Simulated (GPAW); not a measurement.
**ZnCl2: G0W0 on several meshes in GPAW**

How does the mesh move the gap of ZnCl2?

Main program and level: GPAW 26.7.0; LDA and many-body steps on it, plane waves.

Most raw output is cut from this account.

The database entry behind the starting cell has ideal inner coordinates that were not refined, so it need not match the best structure at ambient conditions.

**1. The starting structure**

The cell holds 3 atoms: 1 Zn and 2 Cl. Its edges and angles: a = 3.700 Å, b = 3.700 Å, c = 13.700 Å, α = 90.0°, β = 90.0°, γ = 90.0°. It derives from ZnCl2. Vacuum lies along c.

Structure file:

```cif
data_structure
_symmetry_space_group_name_H-M 'P 1'
_symmetry_Int_Tables_number 1
_cell_length_a 3.7000
_cell_length_b 3.7000
_cell_length_c 13.7000
_cell_angle_alpha 90.000
_cell_angle_beta 90.000
_cell_angle_gamma 90.000
_cell_volume 187.55
loop_
_atom_site_label
_atom_site_type_symbol
_atom_site_fract_x
_atom_site_fract_y
_atom_site_fract_z
_atom_site_occupancy
Zn1 Zn 0.50000 0.50000 0.50000 1
Cl2 Cl 0.00000 0.50000 0.59735 1
Cl3 Cl 0.50000 0.00000 0.40265 1
```

**2. Empty states on the mesh, 10×10×1 mesh, 314 bands**

This step: GPAW 26.7.0; DFT, LDA, plane waves, PAW.

The sums over transitions need many empty states on a uniform mesh; this step solves for them.

run.py reads:

```python
import json
import numpy as np
from gpaw.mpi import world
from gpaw import GPAW

calc = GPAW('gs.gpw').fixed_density(kpts={'size': (10, 10, 1), 'gamma': True},
    nbands=366,
    convergence={'bands': 314},
    update_fermi_level=True,
    txt='nscf.txt')
calc.write('full.gpw', mode='all')
res = {}
kpts = calc.get_ibz_k_points()
res['kpts'] = kpts
res['eigenvalues'] = [calc.get_eigenvalues(kpt=k) for k in range(len(kpts))]
res['n_electrons'] = calc.get_number_of_electrons()

if world.rank == 0:
    with open('result.json', 'w') as f:
        json.dump(res, f, default=lambda x: x.tolist())
```

Run with:

```console
$ mpirun -n 4 gpaw python run.py
```

Run time: 12 min. Hardware: 4 MPI ranks of Arm Neoverse V1, shared host; peak memory 2 GiB; 46 min of CPU time.

Numbers from this step:

```yaml
gap: 4.119 eV
k_of_the_valence_top: 0.1, 0, 0
k_of_the_conduction_bottom: 0, 0, 0
least_direct_gap: 4.120 eV
k_points_computed: 21
lowest_point_of_the_top_converged_band_above_the_valence_top: 81.0124 eV
```

On this mesh the gap is 4.119 eV.

**3. 10×10×1**

G0W0 replaces the xc potential by the self-energy, built once from these orbitals. Only a window of levels is corrected, while the sums run over the empty bands that the input names.

This step: G0W0 on LDA, plane waves, PAW.

run.py reads:

```python
import json
import numpy as np
from gpaw.mpi import world
from gpaw.response.g0w0 import G0W0

gw = G0W0('full.gpw',
    filename='gw',
    kpts=[0, 1],
    bands=(11, 15),
    ecut=48,
    nbands=141,
    truncation='2D',
    integrate_gamma='sphere',
    q0_correction=True,
    frequencies={'type': 'nonlinear', 'domega0': 0.15, 'omega2': 15.0},
    eta=0.1,
    nblocksmax=True)
gw.calculate()
res = {mode: {k: v for k, v in r.items() if k != 'sigma_eskwn'}
       for mode, r in gw.all_results.items()}

if world.rank == 0:
    with open('result.json', 'w') as f:
        json.dump(res, f, default=lambda x: x.tolist())
```

Run with:

```console
$ mpirun -n 4 gpaw python run.py
```

The job ended after 9.1 min (4 MPI ranks; peak memory 3 GiB; 37 min of CPU time).

This step gave:

| Quantity | Value |
| --- | --- |
| G0W0 gap on the points computed | 7.723 eV |
| least direct G0W0 gap on the computed points | 7.727 eV |
| Z at the valence top | 0.7986 |
| Z at the conduction bottom | 0.8499 |
| starting gap on the mesh | 4.119 eV |
| k of the valence top | 0.1, 0, 0 |
| k of the conduction bottom | 0, 0, 0 |

The gap on the mesh goes from 4.12 eV to 7.72 eV, a correction of +3.60 eV.

**4. Empty states on the mesh, 6×6×1 mesh, 151 bands**

This step: DFT, LDA, plane waves, PAW.

run.py reads:

```python
import json
import numpy as np
from gpaw.mpi import world
from gpaw import GPAW

calc = GPAW('gs.gpw').fixed_density(kpts={'size': (6, 6, 1), 'gamma': True},
    nbands=176,
    convergence={'bands': 151},
    update_fermi_level=True,
    txt='nscf.txt')
calc.write('full.gpw', mode='all')
res = {}
kpts = calc.get_ibz_k_points()
res['kpts'] = kpts
res['eigenvalues'] = [calc.get_eigenvalues(kpt=k) for k in range(len(kpts))]
res['n_electrons'] = calc.get_number_of_electrons()

if world.rank == 0:
    with open('result.json', 'w') as f:
        json.dump(res, f, default=lambda x: x.tolist())
```

Run with:

```console
$ mpirun -n 4 gpaw python run.py
```

Wall time 96 s (4 MPI ranks); peak memory 1 GiB.

Numbers from this step:

- gap: 4.119 eV
- k of the valence top: 0.1667, 0, 0
- k of the conduction bottom: 0, 0, 0
- least direct gap: 4.120 eV
- k points computed: 10
- lowest point of the top converged band, above the valence top: 48.79 eV

On this mesh the gap is 4.119 eV.

**5. 6×6×1**

This step: G0W0 on LDA, plane waves, PAW.

run.py reads:

```python
import json
import numpy as np
from gpaw.mpi import world
from gpaw.response.g0w0 import G0W0

gw = G0W0('full.gpw',
    filename='gw',
    kpts=[0, 1],
    bands=(11, 15),
    ecut=48,
    nbands=141,
    truncation='2D',
    integrate_gamma='sphere',
    q0_correction=True,
    frequencies={'type': 'nonlinear', 'domega0': 0.15, 'omega2': 15.0},
    eta=0.1,
    nblocksmax=True)
gw.calculate()
res = {mode: {k: v for k, v in r.items() if k != 'sigma_eskwn'}
       for mode, r in gw.all_results.items()}

if world.rank == 0:
    with open('result.json', 'w') as f:
        json.dump(res, f, default=lambda x: x.tolist())
```

Run with:

```console
$ mpirun -n 4 gpaw python run.py
```

Wall time 98 s (4 MPI ranks); peak memory 1.8 GiB.

This step gave:

```
G0W0 gap on the points computed              : 7.728 eV
least direct G0W0 gap on the computed points : 7.735 eV
Z at the valence top                         : 0.7997
Z at the conduction bottom                   : 0.8481
starting gap on the mesh                     : 4.119 eV
k of the valence top                         : 0.1667, 0, 0
k of the conduction bottom                   : 0, 0, 0
```

Against G0W0 in GPAW (10×10×1 mesh, 141 bands, screening to 48 eV, full frequency, Hilbert transform), the gap moves by +0.005 eV.

**6. Side by side**

Times are wall times on 4 MPI ranks of Arm Neoverse V1, shared host, good to a factor of about two.

```tsv
run	mesh	bands	screening cutoff (eV)	DFT gap (eV)	gap on the mesh (eV)	direct (eV)	time
10×10×1	10×10×1	141	48	4.119	7.723	7.727	9.1 min
6×6×1	6×6×1	141	48	4.119	7.728	7.735	98 s
```

**7. Outcome**

- 10×10×1: 7.723 eV
- 6×6×1: 7.728 eV
- known limits: not at the basis limit; d shell near the gap, gap tends to lie low

In words: 6×6×1: +0.005 eV against 10×10×1. Bands and cutoff are finite, so the gap is not at the basis limit. The miss can reach some tenths of an eV and take either sign; the mesh is an error of its own. These stock PAW sets were not made for GW. In the G0W0 runs levels were corrected at 2 k points alone, so a gap called «on the mesh» is the least over those, and an edge elsewhere would be missed. A d shell, filled or nearly so, lies near the gap. One-shot GW converges very slowly in bands there, not always from below, and on a semilocal start the gap tends to come out low; starts rich in exact exchange can overshoot instead.

[Paths, hosts, dates, memory and timing lines, banners, echoed tables and standing remarks are left out of the program output.]

[Logs are printed without paths, hosts, clocks, repeated set-up lines and the standing remarks that a program may print on its own settings, such as how far it seeks lower states.]

[Runs of the session that timed out or met a known fault of the program may be left out.]

[Hosts, paths, dates, database ids (printed as entryN), source tags and the programs' standing remarks are cut or masked in the printed files.]
